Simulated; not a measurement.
**Quasiparticle gap of LiNbO3 (R3c)**

How far does one-shot GW move the PBE gap of LiNbO3 (R3c)?

Program: an electronic-structure code. Level of theory: PBE, then G0W0 on it, plane waves, PAW. Results are calculated unless marked as measured.

Report form: the programs' logs are mostly left out.

### 1. Starting point

The structure is trigonal, space group R3c (No. 161). The conventional cell has a = 5.152 Å, b = 5.152 Å, c = 13.869 Å, α = 90.00°, β = 90.00°, γ = 120.00°. Li has 6 O at 2.07 to 2.24 Å nearest. Nb has 6 O at 1.88 to 2.13 Å nearest. Nearest to O lie 2 Nb at 1.88 to 2.13 Å and 2 Li at 2.07 to 2.24 Å. Farther neighbours and most contacts between anions are not listed.

The cell and positions come from the Crystallography Open Database and are kept as given unless a step says otherwise.

### 2. Bands along the symmetry lines

The cheap functional maps the bands first; the places of the edges decide which points the dearer methods must see.

This step: DFT, PBE, plane waves, PAW; PAW set soft_1.

File input.yaml:

```yaml
crystal:
  lattice:
    - [2.5758, 1.4871388234, 4.623]
    - [-2.5758, 1.4871388234, 4.623]
    - [0.0, -2.9742776468, 4.623]
  atoms:
    - { symbol: Li, position: [0.2815, 0.2815, 0.2815] }
    - { symbol: Li, position: [0.7815, 0.7815, 0.7815] }
    - { symbol: Nb, position: [5.5e-05, 5.5e-05, 5.5e-05] }
    - { symbol: Nb, position: [0.500055, 0.500055, 0.500055] }
    - { symbol: O, position: [0.11231, 0.35836, 0.71959] }
    - { symbol: O, position: [0.71959, 0.11231, 0.35836] }
    - { symbol: O, position: [0.35836, 0.71959, 0.11231] }
    - { symbol: O, position: [0.21959, 0.85836, 0.61231] }
    - { symbol: O, position: [0.85836, 0.61231, 0.21959] }
    - { symbol: O, position: [0.61231, 0.21959, 0.85836] }
kpoints:
  mp_grid: { grid: [6, 6, 6] }
  band_path:
    path:
      - [[0.0, 0.0, 0.0], [-0.5, -0.5, -0.5], [-0.5, -0.23565315, -0.76434685]]
      - [[-0.23565315, 0.23565315, -0.5], [0.0, 0.0, -0.5], [0.0, 0.0, 0.0], [0.0, 0.36782657, -0.36782657]]
      - [[-0.36782657, 0.0, -0.63217343], [-0.5, 0.0, -0.5], [0.0, 0.0, 0.0]]
    npoints: 10
hamiltonian:
  xc: pbe
  pseudopotentials: { kind: paw, paw: { folder: soft_1 } }
scf:
  occupations: { method: fermi_dirac, width: 0.02 }
  n_extra_bands: 7
output:
  eigenvalues: true
  forces: true
  stress: true
  write_density: true
  write_potential: true
  elf: true
  volumetric_format: npy
```

The run is started by

```console
> dft run input.yaml --threads 4 --pin off --max-ram 138240MiB --backend cuda --events-out ev --progress --plain --runs-dir out --devices 1 --max-vram 26GiB
```

Wall time 6.2 s (1 × NVIDIA H100 80GB HBM3 (shared by 3 runs) with 4 threads of AMD EPYC 7R13 (Zen 3), shared host); peak memory 0.96 GiB.

Numbers from this step:

```yaml
pressure: 4.640 GPa
filled_bands: 34
gap: 3.585 eV
valence_top_at: k = (-0.150, -0.150, -0.150)
conduction_bottom_at: k = (-0.381, 0.000, -0.619)
least_direct_gap: 3.621 eV
```

The gap is indirect, with the least direct gap 0.04 eV higher. The pressure of 5 GPa says that this functional would expand the cell; it is kept.

Electronic bands along the path, in eV, zero at the top of the highest nominally filled band:

```
     point  band 31  band 32  band 33  band 34  band 35  band 36  band 37  band 38
         Γ    -0.70    -0.48    -0.01    -0.01     3.61     3.61     4.08     5.19
   halfway    -0.63    -0.42    -0.03    -0.03     4.03     4.03     4.24     5.14
         T    -0.32    -0.32    -0.32    -0.32     4.66     4.66     4.86     4.86
   halfway    -0.57    -0.57    -0.26    -0.26     4.32     4.32     4.82     4.82
        H2    -0.57    -0.57    -0.26    -0.26     3.94     3.94     4.77     4.77
jump to H0    -0.57    -0.57    -0.26    -0.26     3.94     3.94     4.77     4.77
   halfway    -0.47    -0.47    -0.18    -0.18     3.82     3.82     4.78     4.78
         L    -0.30    -0.30    -0.22    -0.22     3.92     3.92     4.74     4.74
   halfway    -0.47    -0.41    -0.21    -0.08     3.66     3.78     4.21     4.92
         Γ    -0.70    -0.48    -0.01    -0.01     3.61     3.61     4.08     5.19
   halfway    -0.50    -0.34    -0.29    -0.06     3.71     3.97     4.21     4.74
        S0    -0.71    -0.49    -0.40    -0.11     3.59     4.11     4.70     4.78
jump to S2    -0.71    -0.49    -0.40    -0.11     3.59     4.11     4.70     4.78
   halfway    -0.72    -0.59    -0.43    -0.15     3.63     4.17     4.64     4.77
         F    -0.71    -0.65    -0.47    -0.19     3.70     4.19     4.63     4.68
   halfway    -0.70    -0.37    -0.30    -0.09     3.68     4.16     4.26     4.73
         Γ    -0.70    -0.48    -0.01    -0.01     3.61     3.61     4.08     5.19
```

ELF in the ac plane of the conventional cell at fractional y = 0.000, with atoms of Li and Nb and O within 0.2 Å of it. It is the smooth field of the valence electrons, not physical close to the nuclei.

Values, 24 rows by 14 columns, each cell a mean:
```
0.60 0.61 0.39 0.64 0.75 0.78 0.69 0.30 0.04 0.04 0.07 0.18 0.57 0.66
0.34 0.27 0.55 0.77 0.63 0.75 0.80 0.45 0.07 0.05 0.10 0.11 0.16 0.30
0.05 0.16 0.51 0.71 0.74 0.72 0.54 0.21 0.07 0.05 0.05 0.06 0.06 0.05
0.02 0.04 0.11 0.21 0.25 0.20 0.15 0.28 0.42 0.42 0.26 0.10 0.03 0.02
0.01 0.01 0.02 0.02 0.04 0.13 0.46 0.73 0.74 0.75 0.74 0.51 0.16 0.02
0.25 0.06 0.02 0.02 0.04 0.20 0.62 0.78 0.55 0.60 0.82 0.64 0.15 0.16
0.90 0.38 0.02 0.03 0.05 0.10 0.34 0.64 0.73 0.74 0.67 0.32 0.11 0.75
0.35 0.13 0.18 0.41 0.45 0.32 0.16 0.15 0.23 0.24 0.14 0.05 0.04 0.26
0.05 0.23 0.64 0.78 0.75 0.76 0.60 0.23 0.06 0.04 0.06 0.06 0.06 0.05
0.09 0.28 0.71 0.75 0.59 0.75 0.77 0.40 0.07 0.05 0.08 0.09 0.09 0.08
0.48 0.40 0.38 0.63 0.73 0.72 0.53 0.18 0.04 0.05 0.06 0.09 0.27 0.46
0.42 0.72 0.44 0.15 0.23 0.20 0.09 0.12 0.30 0.41 0.30 0.23 0.62 0.56
0.61 0.66 0.34 0.09 0.06 0.03 0.13 0.56 0.77 0.76 0.72 0.45 0.50 0.64
0.34 0.22 0.12 0.11 0.07 0.04 0.22 0.71 0.80 0.65 0.71 0.71 0.33 0.30
0.04 0.06 0.07 0.06 0.05 0.06 0.12 0.40 0.66 0.74 0.73 0.62 0.31 0.07
0.02 0.02 0.06 0.19 0.36 0.45 0.35 0.19 0.16 0.24 0.24 0.15 0.06 0.02
0.01 0.06 0.35 0.67 0.77 0.73 0.75 0.60 0.26 0.06 0.03 0.02 0.02 0.01
0.25 0.08 0.42 0.80 0.73 0.50 0.71 0.74 0.38 0.07 0.02 0.02 0.02 0.17
0.90 0.34 0.14 0.56 0.73 0.73 0.70 0.49 0.18 0.06 0.04 0.02 0.12 0.77
0.35 0.11 0.03 0.10 0.20 0.25 0.18 0.14 0.25 0.41 0.45 0.29 0.10 0.27
0.04 0.05 0.06 0.06 0.05 0.04 0.12 0.45 0.71 0.76 0.77 0.74 0.42 0.09
0.08 0.08 0.09 0.09 0.06 0.05 0.20 0.66 0.80 0.64 0.66 0.79 0.48 0.13
0.48 0.38 0.15 0.07 0.06 0.04 0.08 0.38 0.66 0.74 0.70 0.48 0.35 0.46
0.42 0.68 0.39 0.21 0.39 0.37 0.20 0.07 0.16 0.24 0.18 0.25 0.68 0.58
```
Columns run along a (5.2 Å), rows up along c (13.9 Å), edges of the conventional cell, whose origin can differ from the input's. Atoms in or near the plane, at fractional coordinates: Li at (0.00, 0.72), Li at (0.00, 0.22), Nb at (0.00, 0.00), Nb at (0.00, 0.50), O at (0.37, 0.27), O at (0.28, 0.60), O at (0.62, 0.77), O at (0.68, 0.10).

Valence density in the ac plane of the conventional cell at fractional y = 0.000, with atoms of Li and Nb and O within 0.2 Å of it. It is the smooth field of the valence electrons, not physical close to the nuclei.

Ten even steps from '0' (0.0 e/Å³) to '9' (7.1 e/Å³), each cell a mean:
```
64123200000025
10148510000001
00012100000000
00000000000000
00000001331000
00000003982000
91000001220005
20000000000001
00023200000000
00158510000000
21012100000002
65100000000036
64100000132135
10000000376201
00000000121000
00000000000000
00002420000000
00016961000000
91001210000005
20000000000001
00000000133100
00000000277200
21000000022112
65100000000036
```
Columns run along a (5.2 Å), rows up along c (13.9 Å), edges of the conventional cell, whose origin can differ from the input's. Atoms in or near the plane, at fractional coordinates: Li at (0.00, 0.72), Li at (0.00, 0.22), Nb at (0.00, 0.00), Nb at (0.00, 0.50), O at (0.37, 0.27), O at (0.28, 0.60), O at (0.62, 0.77), O at (0.68, 0.10).

### 3. The quasiparticle correction

G0W0 replaces the xc potential by the self-energy, built once from these orbitals. Only a window of levels is corrected, while the sums run over the empty bands that the input names. This step takes hard PAW files.

This step: G0W0 on PBE, plane waves, PAW.

File input.yaml:

```yaml
crystal:
  lattice:
    - [2.5758, 1.4871388234, 4.623]
    - [-2.5758, 1.4871388234, 4.623]
    - [0.0, -2.9742776468, 4.623]
  atoms:
    - { symbol: Li, position: [0.2815, 0.2815, 0.2815] }
    - { symbol: Li, position: [0.7815, 0.7815, 0.7815] }
    - { symbol: Nb, position: [5.5e-05, 5.5e-05, 5.5e-05] }
    - { symbol: Nb, position: [0.500055, 0.500055, 0.500055] }
    - { symbol: O, position: [0.11231, 0.35836, 0.71959] }
    - { symbol: O, position: [0.71959, 0.11231, 0.35836] }
    - { symbol: O, position: [0.35836, 0.71959, 0.11231] }
    - { symbol: O, position: [0.21959, 0.85836, 0.61231] }
    - { symbol: O, position: [0.85836, 0.61231, 0.21959] }
    - { symbol: O, position: [0.61231, 0.21959, 0.85836] }
kpoints:
  mp_grid: { grid: [4, 4, 4] }
hamiltonian:
  xc: pbe
  pseudopotentials: { kind: paw, source: dft }
scf:
  occupations: { method: fixed }
gw:
  n_empty_bands: 1787
  ecut_chi: 380
  qp_bands: [v3, c3]
  qp_kpoints: band_edges
  screening: { model: contour_deformation }
```

Wall time 4.5 min (1 × NVIDIA H100 80GB HBM3 (shared by 3 runs) with 4 threads); peak memory 10 GiB; 8.2 min of CPU time.

This step gave:

```
bands summed                                 : 1821
RPA ε∞ on this mesh (eigenvalues)            : 4.931, 5.139, 5.139
plane waves in the screening matrix          : 1791
q-points in the mesh                         : 64
G0W0 gap on the mesh                         : 5.241 eV
k of the valence top                         : 0, 0, 0
k of the conduction bottom                   : 0, 0.25, -0.5
starting gap on the mesh                     : 3.614 eV
Z at the valence top                         : 0.7254
Z at the conduction bottom                   : 0.7727
least direct G0W0 gap on the computed points : 5.241 eV
```

The gap on the mesh goes from 3.61 eV to 5.24 eV, a correction of +1.63 eV. Between the two edge states, bare exchange in place of the xc potential would open the gap by 11.00 eV, and correlation takes back 9.38 eV. The start differs from the 3.59 eV found before because this mesh misses an edge (the files differ too).

Limits: finite bands, cutoff and mesh; no spin-orbit coupling. v1 is the top filled band, c1 the lowest empty one. Levels before and after the correction, in eV, zero at the valence-band top of each column:

```
           conduction bottom  valence top
Kohn-Sham               3.61         0.00
     G0W0               5.24         0.00
```

```
                      level  occupation  energy (eV)
Kohn-Sham              Γ v3           2       -0.470
Kohn-Sham           Γ v2-v1           2        0.000
Kohn-Sham           Γ c1-c2           0        3.618
Kohn-Sham              Γ c3           0        4.087
Kohn-Sham  (0 0.25 -0.5) v3           2       -0.524
Kohn-Sham  (0 0.25 -0.5) v2           2       -0.302
Kohn-Sham  (0 0.25 -0.5) v1           2       -0.109
Kohn-Sham  (0 0.25 -0.5) c1           0        3.614
Kohn-Sham  (0 0.25 -0.5) c2           0        4.094
Kohn-Sham  (0 0.25 -0.5) c3           0        4.643
     G0W0              Γ v3           2       -0.541
     G0W0           Γ v2-v1           2        0.000
     G0W0           Γ c1-c2           0        5.241
     G0W0              Γ c3           0        5.692
     G0W0  (0 0.25 -0.5) v3           2       -0.547
     G0W0  (0 0.25 -0.5) v2           2       -0.320
     G0W0  (0 0.25 -0.5) v1           2       -0.125
     G0W0  (0 0.25 -0.5) c1           0        5.241
     G0W0  (0 0.25 -0.5) c2           0        5.718
     G0W0  (0 0.25 -0.5) c3           0        6.298
```

The parts of the quasiparticle energy at the two band edges (eV; QP = start + Σx + Σc − Vxc):

```
 run               edge  start      Σx     Σc     Vxc     Z     QP
G0W0        valence top   7.24  -25.78   4.11  -20.67  0.73   6.24
G0W0  conduction bottom  10.86  -13.77  -5.27  -19.66  0.77  11.48
```

The mesh misses an edge: the PBE gap is 3.61 eV on it and 3.59 eV over path and its own mesh together. Taking the shift of +1.63 eV as rigid gives 5.21 eV for the zone.

### 4. What spin-orbit coupling does to the gap

The many-body steps leave out spin-orbit coupling, so its effect is taken from a two-component run, with twice the bands.

This step: DFT, PBE with spin-orbit coupling, plane waves, PAW; PAW set soft_1.

Changes to input.yaml since step 3:

```diff
@@ -17,13 +17,28 @@
 kpoints:
-  mp_grid: { grid: [4, 4, 4] }
+  mp_grid: { grid: [6, 6, 6] }
+  band_path:
+    path:
+      - [0.0, 0.0, 0.0]
+      - [-0.5, -0.5, -0.5]
+      - [-0.5, -0.23565315, -0.76434685]
+      - [-0.23565315, 0.23565315, -0.5]
+      - [0.0, 0.0, -0.5]
+      - [0.0, 0.36782657, -0.36782657]
+      - [-0.36782657, 0.0, -0.63217343]
+      - [-0.5, 0.0, -0.5]
+      - [-0.15, -0.15, -0.15]
+      - [-0.381043913, 0.0, -0.618956087]
+    npoints: 1
 hamiltonian:
   xc: pbe
-  pseudopotentials: { kind: paw, source: dft }
+  pseudopotentials: { kind: paw_fr, paw: { folder: soft_1 } }
 scf:
   occupations: { method: fixed }
-gw:
-  n_empty_bands: 1787
-  ecut_chi: 380
-  qp_bands: [v3, c3]
-  qp_kpoints: band_edges
-  screening: { model: contour_deformation }
+  n_extra_bands: 14
+magnetization:
+  noncollinear: true
+  spin_orbit: true
+output:
+  eigenvalues: true
+  forces: true
+  stress: true
```

The job ended after 14 s (1 × NVIDIA H100 80GB HBM3 (shared by 3 runs) with 4 threads; peak memory 0.98 GiB; 26 s of CPU time).

This step gave:

```yaml
pressure: 4.626 GPa
gap: 3.544 eV
valence_top_at: k = (-0.150, -0.150, -0.150)
conduction_bottom_at: k = (-0.381, 0.000, -0.619)
least_direct_gap: 3.596 eV
```

The gap stands −0.04 eV against PBE.

With spin-orbit coupling the PBE gap goes from 3.585 eV to 3.544 eV, a change of −0.041 eV, read at the same corners and edge points and on the mesh. Added to the G0W0 gap, 5.212 eV (5.241 eV on the mesh, less 0.029 eV for edges off it), it gives 5.171 eV.

### 5. Outcome

* PBE gap: 3.59 eV, indirect (only 36 meV under the direct gap)
* G0W0 gap on the mesh: 5.24 eV, from k = Γ to k = (0.000, 0.250, -0.500)
* G0W0 gap over the zone (rigid shift): 5.21 eV
* with the spin-orbit change: 5.17 eV
* GW settings: 4×4×4 mesh, 1787 empty bands, screening to 380 eV, hard PAW files
* known limits: not at the basis limit

What this shows: The correction moves the gap on the mesh from 3.61 eV to 5.24 eV (+1.63 eV): the valence edge shifts by −1.00 eV and the conduction edge by +0.63 eV on the run's own scale. Z is 0.73 and 0.77 at the edges, as usual for well-defined quasiparticles. The GW step took 4.5 min, about 43 times the 6.2 s of the PBE step. The run is at finite bands, cutoff and mesh; with a second rung (1104 bands and 270 eV gave 5.22 eV, 1821 bands and 380 eV 5.24 eV), a line in one over the bands estimates the limit at 5.28 eV on this mesh.

[Paths, hosts, dates, memory and timing lines, banners, echoed tables and standing remarks are left out of the program output.]

[Logs are printed without paths, hosts, clocks, repeated set-up lines and the standing remarks that a program may print on its own settings, such as how far it seeks lower states.]

[Runs of the session that timed out or met a known fault of the program may be left out.]

[Cells called generated may have been cut or substituted from an entry of the Crystallography Open Database or the Materials Project.]

[Hosts, paths, dates, database ids (printed as entryN), source tags and the programs' standing remarks are cut or masked in the printed files.]
